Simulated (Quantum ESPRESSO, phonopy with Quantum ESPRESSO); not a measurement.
# PrP (Fm-3m): two roads to the force constants

Aim: phonons of PrP (Fm-3m) by perturbation theory and by displaced supercells.

Method: DFT PBEsol, scalar-relativistic, plane waves, PseudoDojo norm-conserving, 4f in core pseudopotentials, in Quantum ESPRESSO 7.5.

## Step 1: Set-up

It takes space group Fm-3m (No. 225, cubic). Conventional cell: a = 5.880 Å, b = 5.880 Å, c = 5.880 Å, α = 90.00°, β = 90.00°, γ = 90.00°. Nearest to Pr lie 6 P at 2.94 Å. Nearest to P lie 6 Pr at 2.94 Å. Farther neighbours are not listed.

## Step 2: A first look

Before anything dear is run, a loose run with smearing shows whether this is a metal and how far the cell is from rest.

File probe.in:

```
 &control
    calculation='scf',
    prefix='x',
    outdir='./tmp',
    pseudo_dir='./pseudo',
    tprnfor=.true.,
    tstress=.true.,
    verbosity='high',
 /
 &system
    ibrav=2,
    celldm(1)=11.11158961,
    nat=2,
    ntyp=2,
    ecutwfc=44.0,
    input_dft='pbesol',
    occupations='smearing',
    smearing='gaussian',
    degauss=0.01,
 /
 &electrons
    conv_thr=1.0d-07,
    mixing_beta=0.7,
    electron_maxstep=100,
 /
ATOMIC_SPECIES
 Pr    140.9077  Pr.upf
 P      30.9738  P.upf
ATOMIC_POSITIONS crystal
 Pr     0.500000000   0.500000000   0.500000000
 P      0.000000000   0.000000000   0.000000000
K_POINTS automatic
 6 6 6 0 0 0
```

Launch:

```bash
$ OMP_NUM_THREADS=1 mpirun -n 4 pw.x -nk 4 -in probe.in > probe.out
```

What it wrote:

```text
[banners, grids, parts of the stress and lines that vanish by symmetry left out]
Program PWSCF v.7.5
     IMPORTANT: XC functional enforced from input :
     Exchange-correlation= PBESOL
                           (   1   4  10   8   0   0   0)
[...]
kinetic-energy cutoff     =      44.0000  Ry
     charge density cutoff     =     176.0000  Ry
     scf convergence threshold =      1.0E-07
[...]
Exchange-correlation= PBESOL
                           (   1   4  10   8   0   0   0)
[...]
48 Sym. Ops., with inversion, found
[...]
(     0          1          0      )
                  (     0          0          1      )
[...]
(  0.0000000  1.0000000  0.0000000 )
                  (  0.0000000  0.0000000  1.0000000 )
[...]
(     1          0         -1      )
[...]
(  0.0000000 -1.0000000  0.0000000 )
[...]
(     0          1         -1      )
                  (     0          1          0      )
[...]
( -1.0000000  0.0000000  0.0000000 )
                  (  0.0000000  1.0000000  0.0000000 )
[...]
number of k points=    16  Gaussian smearing, width (Ry)=  0.0100
[...]
End of self-consistent calculation
[...]
the Fermi energy is     9.4507 ev
!    total energy              =     -87.61816425 Ry
[...]
convergence has been achieved in   8 iterations
[...]
atom    1 type  1   force =     0.00000000    0.00000000    0.00000000
     atom    2 type  2   force =     0.00000000    0.00000000    0.00000000
[...]
Total force =     0.000000     Total SCF correction =     0.000000
[...]
total   stress  (Ry/bohr**3)                   (kbar)     P=       -6.56
[...]
XML data file, charge density, pseudopotentials, collected wavefunctions

   JOB DONE.
```

Wall time 2.6 s (4 MPI ranks of Arm Neoverse V1, shared host); 9.9 s of CPU time.

Numbers from this step:

| Property | Result |
| --- | --- |
| volume per atom | 25.41 Å³ |
| pressure | -0.6560 GPa |
| gap on the k-mesh | 0 eV |

No gap opens on this mesh, so smearing is kept; the start stands at -0.66 GPa.

## Step 3: Relaxation

Frequencies change by per cents with a per cent of volume, so the structure is first brought to rest at this level of theory.

File relax.in:

```
 &control
    calculation='vc-relax',
    prefix='x',
    outdir='./tmp',
    pseudo_dir='./pseudo',
    tprnfor=.true.,
    tstress=.true.,
    forc_conv_thr=2.0d-05,
    etot_conv_thr=1.0d-07,
    nstep=40,
 /
 &system
    ibrav=2,
    celldm(1)=11.11158961,
    nat=2,
    ntyp=2,
    ecutwfc=44.0,
    input_dft='pbesol',
    occupations='smearing',
    smearing='mv',
    degauss=0.02,
 /
 &electrons
    conv_thr=1.0d-11,
    mixing_beta=0.7,
    electron_maxstep=100,
 /
 &ions
 /
 &cell
    press_conv_thr=0.1,
 /
ATOMIC_SPECIES
 Pr    140.9077  Pr.upf
 P      30.9738  P.upf
ATOMIC_POSITIONS crystal
 Pr     0.500000000   0.500000000   0.500000000
 P      0.000000000   0.000000000   0.000000000
K_POINTS automatic
 10 10 10 0 0 0
```

Launch:

```bash
$ OMP_NUM_THREADS=1 mpirun -n 4 pw.x -nk 4 -in relax.in > relax.out
```

What it wrote:

```text
[banners, grids, parts of the stress and lines that vanish by symmetry left out]
[banner, memory and clock lines left out]
Program PWSCF v.7.5

[...]
Exchange-correlation= PBESOL
                           (   1   4  10   8   0   0   0)
[...]
kinetic-energy cutoff     =      44.0000  Ry
     charge density cutoff     =     176.0000  Ry
     scf convergence threshold =      1.0E-11
[...]
energy convergence thresh.=      1.0E-07
     force convergence thresh. =      2.0E-05
     press convergence thresh. =      1.0E-01
     Exchange-correlation= PBESOL
                           (   1   4  10   8   0   0   0)
[...]
48 Sym. Ops., with inversion, found
[...]
number of k points=    47  Marzari-Vanderbilt smearing, width (Ry)=  0.0200
[...]
End of self-consistent calculation
[...]
the Fermi energy is     9.5309 ev
!    total energy              =     -87.61844762 Ry
[...]
convergence has been achieved in  12 iterations
[...]
atom    1 type  1   force =     0.00000000   -0.00000000    0.00000000
     atom    2 type  2   force =     0.00000000    0.00000000    0.00000000
     Total force =     0.000000     Total SCF correction =     0.000000
[...]
total   stress  (Ry/bohr**3)                   (kbar)     P=       -6.09
[...]
number of bfgs steps    =   0
[...]
CELL_PARAMETERS (alat= 11.11158961)
[...]
ATOMIC_POSITIONS (crystal)
Pr               0.5000000000        0.5000000000        0.5000000000
P                0.0000000000        0.0000000000        0.0000000000
[...]
New effective cutoffs (rho, wfc):  175.58   44.07
[...]
End of self-consistent calculation
[...]
the Fermi energy is     9.5694 ev
!    total energy              =     -87.61848265 Ry
[...]
convergence has been achieved in   7 iterations
[...]
atom    1 type  1   force =    -0.00000000   -0.00000000   -0.00000000
     atom    2 type  2   force =     0.00000000    0.00000000    0.00000000
     Total force =     0.000000     Total SCF correction =     0.000000
[...]
total   stress  (Ry/bohr**3)                   (kbar)     P=       -3.59
[...]
number of bfgs steps    =   1
[...]
CELL_PARAMETERS (alat= 11.11158961)
[...]
ATOMIC_POSITIONS (crystal)
Pr               0.5000000000        0.5000000000        0.5000000000
P               -0.0000000000        0.0000000000       -0.0000000000
[...]
New effective cutoffs (rho, wfc):  176.11   44.20
[...]
End of self-consistent calculation
[...]
the Fermi energy is     9.6248 ev
!    total energy              =     -87.61850103 Ry
[...]
convergence has been achieved in   9 iterations
[...]
atom    1 type  1   force =     0.00000000    0.00000000   -0.00000000
     atom    2 type  2   force =    -0.00000000   -0.00000000    0.00000000
     Total force =     0.000000     Total SCF correction =     0.000000
[...]
total   stress  (Ry/bohr**3)                   (kbar)     P=        0.04
[...]
number of bfgs steps    =   2
[...]
small trust_radius: resetting bfgs history
[...]
CELL_PARAMETERS (alat= 11.11158961)
[...]
ATOMIC_POSITIONS (crystal)
Pr               0.5000000000        0.5000000000        0.5000000000
P               -0.0000000000        0.0000000000       -0.0000000000
[...]
New effective cutoffs (rho, wfc):  176.10   44.20
[...]
End of self-consistent calculation
[...]
the Fermi energy is     9.6245 ev
!    total energy              =     -87.61850103 Ry
[...]
convergence has been achieved in   4 iterations
[...]
atom    1 type  1   force =     0.00000000    0.00000000    0.00000000
     atom    2 type  2   force =     0.00000000    0.00000000    0.00000000
     Total force =     0.000000     Total SCF correction =     0.000000
[...]
total   stress  (Ry/bohr**3)                   (kbar)     P=        0.02
[...]
bfgs converged in   4 scf cycles and   3 bfgs steps
[...]
End of BFGS Geometry Optimization
     Final enthalpy           =     -87.6185010314 Ry
     File ./tmp/x.bfgs deleted, as requested
[...]
CELL_PARAMETERS (alat= 11.11158961)
[...]
ATOMIC_POSITIONS (crystal)
Pr               0.5000000000        0.5000000000        0.5000000000
P               -0.0000000000        0.0000000000       -0.0000000000
[...]
Final scf calculation at the relaxed structure.
[...]
kinetic-energy cutoff     =      44.0000  Ry
     charge density cutoff     =     176.0000  Ry
     scf convergence threshold =      1.0E-13
[...]
press convergence thresh. =      1.0E-01
     Exchange-correlation= PBESOL
                           (   1   4  10   8   0   0   0)
[...]
48 Sym. Ops., with inversion, found
[...]
number of k points=    47  Marzari-Vanderbilt smearing, width (Ry)=  0.0200
[...]
c_bands:  1 eigenvalues not converged
     c_bands:  1 eigenvalues not converged
     c_bands:  1 eigenvalues not converged
[...]
End of self-consistent calculation
[...]
the Fermi energy is     9.6245 ev
!    total energy              =     -87.61849717 Ry
[...]
convergence has been achieved in  14 iterations
[...]
atom    1 type  1   force =     0.00000000    0.00000000    0.00000000
     atom    2 type  2   force =     0.00000000    0.00000000    0.00000000
     Total force =     0.000000     Total SCF correction =     0.000000
[...]
total   stress  (Ry/bohr**3)                   (kbar)     P=       -0.01
[...]
XML data file, charge density, pseudopotentials, collected wavefunctions
```

Elapsed: 26 s, on 4 MPI ranks; 1.7 min of CPU time.

Relaxation path:

```tsv
step	energy less that of the first step (eV)	largest force (eV/Å)	pressure (GPa)	volume (Å³)
1	0.0000	0.0000	-0.61	50.82
2	-0.0005	0.0000	-0.36	50.67
3	-0.0007	0.0000	0.00	50.44
4	-0.0007	0.0000	0.00	50.44
5	-0.0007	0.0000	0.00	50.44
```

```tsv
conventional cell, symmetrised	before	after	change
a (Å)	5.880	5.865	-0.3 %
b (Å)	5.880	5.865	-0.3 %
c (Å)	5.880	5.865	-0.3 %
volume (Å³/atom)	25.41	25.22	-0.8 %
```

The relaxed structure:

```cif
data_structure
_symmetry_space_group_name_H-M 'P 1'
_symmetry_Int_Tables_number 1
_cell_length_a 4.1474
_cell_length_b 4.1474
_cell_length_c 4.1474
_cell_angle_alpha 60.000
_cell_angle_beta 60.000
_cell_angle_gamma 60.000
_cell_volume 50.44
loop_
_atom_site_label
_atom_site_type_symbol
_atom_site_fract_x
_atom_site_fract_y
_atom_site_fract_z
_atom_site_occupancy
Pr1 Pr 0.50000 0.50000 0.50000 1
P2 P 0.00000 0.00000 0.00000 1
```

The last row of the table of steps is pw.x's closing run on a basis chosen anew for the final cell, so its energy can jump.

This step gave:

- volume per atom: 25.22 Å³
- pressure: -0.001 GPa

The volume changes by -0.8 % from the cell with which this run began.

## Step 4: Ground state

The response is built on this ground state, so it is converged far tighter than an energy would need. Smearing stays on, as the first look found no gap above 0.3 eV.

File scf.in:

```
 &control
    calculation='scf',
    prefix='x',
    outdir='./tmp',
    pseudo_dir='./pseudo',
    tprnfor=.true.,
    tstress=.true.,
 /
 &system
    ibrav=2,
    celldm(1)=11.08372321,
    nat=2,
    ntyp=2,
    ecutwfc=44.0,
    input_dft='pbesol',
    occupations='smearing',
    smearing='mv',
    degauss=0.02,
 /
 &electrons
    conv_thr=1.0d-12,
    mixing_beta=0.7,
    electron_maxstep=100,
 /
ATOMIC_SPECIES
 Pr    140.9077  Pr.upf
 P      30.9738  P.upf
ATOMIC_POSITIONS crystal
 Pr     0.500000000   0.500000000   0.500000000
 P      0.000000000   0.000000000   0.000000000
K_POINTS automatic
 10 10 10 0 0 0
```

Launch:

```bash
$ OMP_NUM_THREADS=1 mpirun -n 4 pw.x -nk 4 -in scf.in > scf.out
```

What it wrote:

```text
[banners, grids, parts of the stress and lines that vanish by symmetry left out]
[banner, memory and clock lines left out]
Program PWSCF v.7.5

[...]
Exchange-correlation= PBESOL
                           (   1   4  10   8   0   0   0)
[...]
kinetic-energy cutoff     =      44.0000  Ry
     charge density cutoff     =     176.0000  Ry
     scf convergence threshold =      1.0E-12
[...]
Exchange-correlation= PBESOL
                           (   1   4  10   8   0   0   0)
[...]
48 Sym. Ops., with inversion, found
[...]
number of k points=    47  Marzari-Vanderbilt smearing, width (Ry)=  0.0200
[...]
End of self-consistent calculation
[...]
the Fermi energy is     9.6245 ev
!    total energy              =     -87.61849717 Ry
[...]
convergence has been achieved in  11 iterations
[...]
atom    1 type  1   force =    -0.00000000   -0.00000000   -0.00000000
     atom    2 type  2   force =    -0.00000000   -0.00000000   -0.00000000
     Total force =     0.000000     Total SCF correction =     0.000000
[...]
total   stress  (Ry/bohr**3)                   (kbar)     P=       -0.01
[...]
XML data file, charge density, pseudopotentials, collected wavefunctions
```

Wall time 6.8 s (4 MPI ranks).

The cell stands at -0.001 GPa, close enough for phonons.

[end of part 1 of 4]

[Host names and launcher messages were left out of these logs when they were recorded.]

[Logs are printed without paths, hosts, clocks, repeated set-up lines and the standing remarks that a program may print on its own settings, such as how far it seeks lower states.]

[Hosts, paths, dates, database ids (printed as entryN), source tags and the programs' standing remarks are cut or masked in the printed files.]
